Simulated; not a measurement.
# V_Al-V_O in Al2O3 (R-3c): charge-transition levels and formation energies

Wanted: the transition levels of a complex in Al2O3 (R-3c), from a cell of 80 host atoms with 1 Al and 1 O taken out.

Calculated with an electronic-structure code; place-levels on PBEsol runs: charge-transition levels and formation energies with image-charge correction and potential alignment at the atomic sites.

**What experiment says.**

For Al2O3, alpha (corundum) (high-purity reference sample), “Multi-petahertz electron interference in Cr:Al2O3 solid-state material” (2018, pmc:5906618) quotes earlier work: band gap (optical band gap of host from absorption) 8.7 eV [literature value quoted for a high-purity sample; optical absorption edge, temperature …].

## Step 1: The structure

The cell holds 78 atoms: 31 Al and 47 O. Cell: a = 10.280 Å, b = 10.280 Å, c = 10.280 Å, α = 55.3°, β = 55.3°, γ = 55.3°. It derives from Al2O3 (space group R-3c). Nearest the centre at fractional (0.526, 0.352, 0.449): O17 at 2.13 Å, O46 at 2.19 Å, O25 at 2.24 Å, Al51 at 2.24 Å, O19 at 2.24 Å, Al40 at 2.47 Å, Al52 at 2.69 Å, O15 at 2.75 Å.

Known beforehand: the electronic dielectric constant, (3.30, 3.30, 3.26), and the static one, (9.72, 9.72, 11.81), computed on the host (DFPT, PBEsol).

The cell's shortest repeat is 9.5 Å.

## Step 2: The runs of each charge state

A transition level is the Fermi level at which two charge states cost the same, so each charge needs its own total energy, at its own relaxed structure.

Each atom starts 0.05 Å or so off its site in a random direction. Forces are taken at one point at (¼, ¼, ¼). The cell holds 2 electrons more than the neutral one, with a uniform background that keeps it neutral on the whole. The electron count is odd, so at least one spin is unpaired; this run locks the moment at 1 μB.

One of the inputs; charge, spin and start change from state to state.

qm2_M1.relax/input.yaml reads:

```yaml
crystal:
  lattice:
    - [4.77386743, 2.75619364, 8.67653806]
    - [-4.77386743, 2.75619364, 8.67653806]
    - [0.0, -5.51238729, 8.67653806]
  atoms:
    - { symbol: Al, position: [0.32396044, 0.32396044, 0.32396044] }
    - { symbol: Al, position: [0.07396044, 0.07396044, 0.07396044] }
[... 7 atom lines left out ...]
    - { symbol: Al, position: [0.32396044, 0.32396044, 0.82396044] }
[... 4 atom lines left out ...]
    - { symbol: O, position: [0.47207012, 0.125, 0.77792988] }
[... 1 atom line left out ...]
    - { symbol: O, position: [0.375, 0.22207012, 0.52792988] }
[... 1 atom line left out ...]
    - { symbol: O, position: [0.27792988, 0.47207012, 0.625] }
[... 4 atom lines left out ...]
    - { symbol: O, position: [0.22207012, 0.52792988, 0.375] }
    - { symbol: O, position: [0.47207012, 0.625, 0.27792988] }
[... 14 atom lines left out ...]
    - { symbol: Al, position: [0.82396044, 0.32396044, 0.32396044] }
[... 2 atom lines left out ...]
    - { symbol: Al, position: [0.67603956, 0.17603956, 0.17603956] }
    - { symbol: O, position: [0.72207012, 0.02792988, 0.375] }
[... 1 atom line left out ...]
    - { symbol: O, position: [0.52792988, 0.375, 0.22207012] }
[... 1 atom line left out ...]
    - { symbol: O, position: [0.77792988, 0.47207012, 0.125] }
[... 2 atom lines left out ...]
    - { symbol: Al, position: [0.57396044, 0.07396044, 0.57396044] }
    - { symbol: Al, position: [0.67603956, 0.17603956, 0.67603956] }
[... 2 atom lines left out ...]
    - { symbol: O, position: [0.52792988, 0.375, 0.72207012] }
    - { symbol: O, position: [0.875, 0.22207012, 0.52792988] }
[... 4 atom lines left out ...]
    - { symbol: Al, position: [0.57396044, 0.57396044, 0.07396044] }
    - { symbol: Al, position: [0.67603956, 0.67603956, 0.17603956] }
    - { symbol: O, position: [0.72207012, 0.52792988, 0.375] }
[... 14 atom lines left out ...]
    - { symbol: O, position: [0.77792988, 0.97207012, 0.625] }
  host:
    repeats: [2, 2, 2]
    atoms:
      - { symbol: Al, position: [0.64792089, 0.64792089, 0.64792089] }
      - { symbol: Al, position: [0.85207911, 0.85207911, 0.85207911] }
      # ... 8 more atoms of the perfect host
total_charge: -2
basis:
  ecutwfc: 420
  xc_grid: 2
hamiltonian:
  xc: pbesol
kpoints:
  mp_grid: { grid: [1, 1, 1], shift: [0.25, 0.25, 0.25] }
magnetization:
  spin_polarized: true
  initial_magnetization: 1
  spin_locking: { lock_magnetization: hard }
scf:
  occupations: { method: fixed }
  max_iter: 60
output:
  forces: true
  charged_corrections:
    epsilon: [3.3, 3.3, 3.26]
    static_epsilon: [9.72, 9.72, 11.81]
    defect_position: [0.525524, 0.35206, 0.448988]
relax:
  f_tol: 0.02
  max_steps: 80
  random_displacement: { amplitude: 0.05, seed: 648 }
checkpoint:
  write: "../qm2_M1.relax.run"
  compress: false
  write_wavefunctions: true
  write_every: 100000
```

On the command line:

```console
dft run input.yaml --threads 4 --pin off --max-ram 6594MiB --backend cpu --events-out ev --progress --plain --runs-dir out
```

The run of this state that the levels use, under PBEsol:

qm2_M1.point/input.yaml reads:

```yaml
crystal:
  checkpoint: "../qm2_M1.relax.run"
  host: checkpoint
total_charge: -2
basis:
  ecutwfc: 420
  xc_grid: 2
hamiltonian:
  xc: pbesol
kpoints:
  mp_grid: { grid: [1, 1, 1], shift: [0.25, 0.25, 0.25] }
magnetization:
  spin_polarized: true
  initial_magnetization: 1
  spin_locking: { lock_magnetization: hard }
scf:
  occupations: { method: fixed }
  max_iter: 60
output:
  forces: true
  eigenvalues: true
  charged_corrections:
    epsilon: [3.3, 3.3, 3.26]
    static_epsilon: [9.72, 9.72, 11.81]
    defect_position: [0.525524, 0.35206, 0.448988]
  eigenstates: { localisation: true }
  populations: true
  efg: {}
  band_densities: [{ bands: [v1, v1] }, { bands: [c1, c1] }]
  write_density: true
  write_potential: true
  volumetric_format: npy
  elf: true
checkpoint:
  read: "../qm2_M1.relax.run"
  write: "../qm2_M1.point.run"
  compress: false
  write_wavefunctions: false
  write_every: 100000
```

Relaxations under PBEsol at one point at (¼, ¼, ¼); times on 4 threads of Arm Neoverse V2, shared host:

```
charge  moment (μB)  occupations    outcome  steps  largest displacement against the far atoms (Å)     time
    −2            1        fixed  converged      6                                            0.22     85 s
    −1            0        fixed  converged      6                                            0.27     50 s
    −1            2        fixed  converged      7                                            0.20  2.5 min
     0            1        fixed  converged      7                                            0.26  2.8 min
    +1            0        fixed  converged      7                                            0.26     76 s
    +1            2        fixed  converged      7                                            0.26    3 min
```

Single points under PBEsol at one point at (¼, ¼, ¼); times on 4 threads of Arm Neoverse V2, shared host:

```
charge  moment (μB)  occupations    outcome   time
    −2            1        fixed  converged   23 s
    −1            0        fixed  converged    9 s
    −1            2        fixed  converged   23 s
     0            1        fixed  converged   23 s
    +1            0        fixed  converged  9.3 s
    +1            2        fixed  converged   25 s
```

Distances (Å) from the ideal centre to the nearest atoms after relaxation with PBEsol:

```
charge  moment (μB)       1.       2.       3.      4.      5.       6.
    −2            1  Al 2.23   O 2.25   O 2.30  O 2.36  O 2.37  Al 2.49
    −1            0   O 2.26   O 2.27  Al 2.35  O 2.36  O 2.37   O 2.65
    −1            2   O 2.23  Al 2.24   O 2.29  O 2.38  O 2.39  Al 2.49
     0            1   O 2.24   O 2.27  Al 2.35  O 2.38  O 2.39   O 2.65
    +1            0   O 2.25   O 2.30  Al 2.36  O 2.39  O 2.40   O 2.65
    +1            2   O 2.25   O 2.28  Al 2.36  O 2.40  O 2.40   O 2.66
```

## Step 3: Levels against the band edges, PBEsol

A charged cell interacts with its images and the background, and its potential has another zero than the host's. place-levels removes the first by a point-charge model, screened by the static dielectric constant since the ions have relaxed around the charge, and the second by comparing potentials at atoms far from the defect.

The host is a run of the defect-free crystal in the same cutoffs, grids and k-points, so that basis and sampling errors cancel in part in the differences. The host is run in a cell of 10 atoms on a matching mesh. Its band edges are searched through the zone by a band path, so the gap is smaller than, or equal to, that on the mesh. Chemical potentials are energies per atom of Al (fcc) and O (O2 molecule), run with the same functional and cutoff.

levels.point.yaml reads:

```yaml
host:
  run: host.point.run
states: [qm2_M1.point.run, qm1.point.run, qm1_M2.point.run, q0_M1.point.run, qp1.point.run, qp1_M2.point.run]
geometry_from:
  qm2_M1.point.run: qm2_M1.relax.run
  qm1.point.run: qm1.relax.run
  qm1_M2.point.run: qm1_M2.relax.run
  q0_M1.point.run: q0_M1.relax.run
  qp1.point.run: qp1.relax.run
  qp1_M2.point.run: qp1_M2.relax.run
  host.point.run: host.relax.run
chemical_potentials:
  Al:
    energy: -524.553864
    dataset: <sha256 of the dataset>
  O:
    energy: -558.282649
    dataset: "<sha256 of the dataset>"
```

On the command line:

```console
dft place-levels levels.point.yaml -- --threads 4 --pin off --max-ram 6594MiB
```

Numbers of over 12 decimals in the logs are rounded to 6 here.

Log:

```text
[... repeated set-up lines and file paths are left out, and long positions are rounded to six places ...]
(+1/0) 0.260 eV above the valence edge, 5.768 eV under the conduction edge
(0/-1) 0.963 eV above the valence edge, 5.065 eV under the conduction edge
(-1/-2) 4.200 eV above the valence edge, 1.828 eV under the conduction edge
formation energy of charge +1: +12.108 eV with the Fermi level at the valence edge
formation energy of charge 0: +12.368 eV with the Fermi level at the valence edge
formation energy of charge -1: +13.331 eV with the Fermi level at the valence edge
formation energy of charge -2: +17.531 eV with the Fermi level at the valence edge
  edges by pbesol, gap 6.028 eV; the host is sampled to repeats of 9.55 Å
  the defect's cells are sampled to repeats of 9.55 Å, like sampling
  charge +1: -42743.0681 eV with its correction of -0.264 eV, at epsilon [9.72, 9.72, 11.81], aligned at sites: -0.4910 eV, mean over 28 atomic sites at or beyond 4.77 Å from the defect at [0.5255, 0.3521, 0.4490], with +0.000000 for the charge's moments and [...]
  charge 0: +0.000 eV for its dipole among its images, +0.000 omitted
  charge -1: -42726.7541 eV with its correction of +0.639 eV, at epsilon [9.72, 9.72, 11.81], aligned at sites: -0.4111 eV, mean over 28 atomic sites at or beyond 4.77 Å from the defect at [0.5255, 0.3521, 0.4490], with +0.000000 for the charge's moments and [...]
  charge -2: -42715.0085 eV with its correction of +1.681 eV, at epsilon [9.72, 9.72, 11.81], aligned at sites: -0.3856 eV, mean over 28 atomic sites at or beyond 4.77 Å from the defect at [0.5255, 0.3521, 0.4490], with +0.000000 for the charge's moments and [...]
  charge +1: states[4] (qp1.point.run) stands 0.155 eV higher, with a moment of 0.00 μB against 2.00
  charge -1: states[2] (qm1_M2.point.run) stands 2.873 eV higher, with a moment of 2.00 μB against 0.00
  of states[5] (qp1_M2.point.run): how wide its charge is, is not read beside other atoms or cores, and a band state would take no correction. [...]
  of states[3] (q0_M1.point.run): its displacements don't fall off away from the defect: farther atoms stand 0.031 Å off the host's places. [...]
  of states[1] (qm1.point.run): how wide its charge is, is not read beside other atoms or cores, and a band state would take no correction. [...]
  of states[0] (qm2_M1.point.run): how wide its charge is, is not read beside other atoms or cores, and a band state would take no correction. [...]
  of states[4] (qp1.point.run): how wide its charge is, is not read beside other atoms or cores, and a band state would take no correction. [...]
  of states[2] (qm1_M2.point.run): how wide its charge is, is not read beside other atoms or cores, and a band state would take no correction. [...]
```

Run time: 0.41 s. Hardware: 4 threads of Arm Neoverse V2, shared host.

Under PBEsol the gap is 6.03 eV, (+1/0) 0.26, (0/−1) 0.96, (−1/−2) 4.20 eV.

Levels between the charges placed, in eV above the valence top:

```
        gap (eV)  (+1/0)  (0/−1)  (−1/−2)
PBEsol      6.03    0.26    0.96     4.20
```

Corrections by state:

```
charge  moment (μB)  image terms and alignment (eV)  band filling (eV)                                ε used  over the lowest of its charge, as the program ranks them, band filling apart (eV)
    +1          2.0                          -0.264                  -  principal values (9.72, 9.72, 11.81)                                                                              0.000
     0          1.0                           0.000                  -                                     -                                                                              0.000
    −1          0.0                           0.639                  -  principal values (9.72, 9.72, 11.81)                                                                              0.000
    −2          1.0                           1.681                  -  principal values (9.72, 9.72, 11.81)                                                                              0.000
    +1          0.0                          -0.277                  -  principal values (9.72, 9.72, 11.81)                                                                              0.155
    −1          2.0                           0.647                  -  principal values (9.72, 9.72, 11.81)                                                                              2.873
```

From the program's caveats on the states, each cut to its opening words:

- charge +1 (2 μB), −1, −2 (1 μB), +1, −1 (2 μB): how wide its charge is, is not read beside other atoms or cores, and a band state would take no correction
- charge +1 (2 μB), +1: its displacements don't fall off away from the defect: farther atoms stand 0.029 Å off the host's places
- charge 0 (1 μB): its displacements don't fall off away from the defect: farther atoms stand 0.031 Å off the host's places
- charge −1: its displacements don't fall off away from the defect: farther atoms stand 0.032 Å off the host's places
- charge −2 (1 μB): its displacements don't fall off away from the defect: farther atoms stand 0.02 Å off the host's places
- charge −2 (1 μB): flagged: stability check not made
- charge −1 (2 μB): its displacements don't fall off away from the defect: farther atoms stand 0.018 Å off the host's places
- charge −1 (2 μB): its moments are held at its close (magnetization.spin_locking), by a field of 1.217 eV a Bohr magneton, and its energy and levels are of the state that this [...]

The host's formation energy from the elements is -3.094 eV per atom; it sets how far the chemical potentials can move.

Limit set by the element alone; other compounds of these elements are not counted. Chemical potentials from the elements' reference states: Al 0.00 eV, O -5.16 eV. Formation energies (Al-rich), with the Fermi level at the valence top and at the conduction bottom (gap 6.03 eV):

```
charge  at valence top (eV)  at conduction bottom (eV)  correction included (eV)
    +1                 6.95                      12.98                     -0.26
     0                 7.21                       7.21                      0.00
    −1                 8.17                       2.15                      0.64
    −2                12.38                       0.32                      1.68
```

| Fermi level (eV) | lowest formation energy (eV) |
| --- | --- |
| 0.00 | 6.95 |
| 0.55 | 7.21 |
| 1.10 | 7.08 |
| 1.64 | 6.53 |
| 2.19 | 5.98 |
| 2.74 | 5.44 |
| 3.29 | 4.88 |
| 3.84 | 4.34 |
| 4.39 | 3.60 |
| 4.93 | 2.51 |
| 5.48 | 1.41 |
| 6.03 | 0.32 |

Limit set by the element alone; other compounds of these elements are not counted. Chemical potentials from the elements' reference states: O 0.00 eV, Al -7.73 eV. Formation energies (O-rich), with the Fermi level at the valence top and at the conduction bottom (gap 6.03 eV):

```
charge  at valence top (eV)  at conduction bottom (eV)  correction included (eV)
    +1                 4.37                      10.40                     -0.26
     0                 4.63                       4.63                      0.00
    −1                 5.60                      -0.43                      0.64
    −2                 9.80                      -2.26                      1.68
```

```json
{"Fermi level (eV)": "0.00", "lowest formation energy (eV)": "4.37"}
{"Fermi level (eV)": "0.55", "lowest formation energy (eV)": "4.63"}
{"Fermi level (eV)": "1.10", "lowest formation energy (eV)": "4.50"}
{"Fermi level (eV)": "1.64", "lowest formation energy (eV)": "3.95"}
{"Fermi level (eV)": "2.19", "lowest formation energy (eV)": "3.41"}
{"Fermi level (eV)": "2.74", "lowest formation energy (eV)": "2.86"}
{"Fermi level (eV)": "3.29", "lowest formation energy (eV)": "2.31"}
{"Fermi level (eV)": "3.84", "lowest formation energy (eV)": "1.76"}
{"Fermi level (eV)": "4.39", "lowest formation energy (eV)": "1.03"}
{"Fermi level (eV)": "4.93", "lowest formation energy (eV)": "-0.07"}
{"Fermi level (eV)": "5.48", "lowest formation energy (eV)": "-1.16"}
{"Fermi level (eV)": "6.03", "lowest formation energy (eV)": "-2.26"}
```

[end of part 1 of 2]

[Logs are printed without paths, hosts, clocks, repeated set-up lines and the standing remarks that a program may print on its own settings, such as how far it seeks lower states.]

[Hosts, paths, dates, database ids (printed as entryN), source tags and the programs' standing remarks are cut or masked in the printed files.]

[Where a table of states has a column of steps, it counts the stored structures, which are thinned; the runs took as many ionic steps or more.]

[A defect's name tells the site on which it was built; relaxed atoms can leave that site.]

[For some hosts the program warned that the k-mesh of the response run may be too coarse for force constants and the static dielectric constant; such warnings are not shown here.]
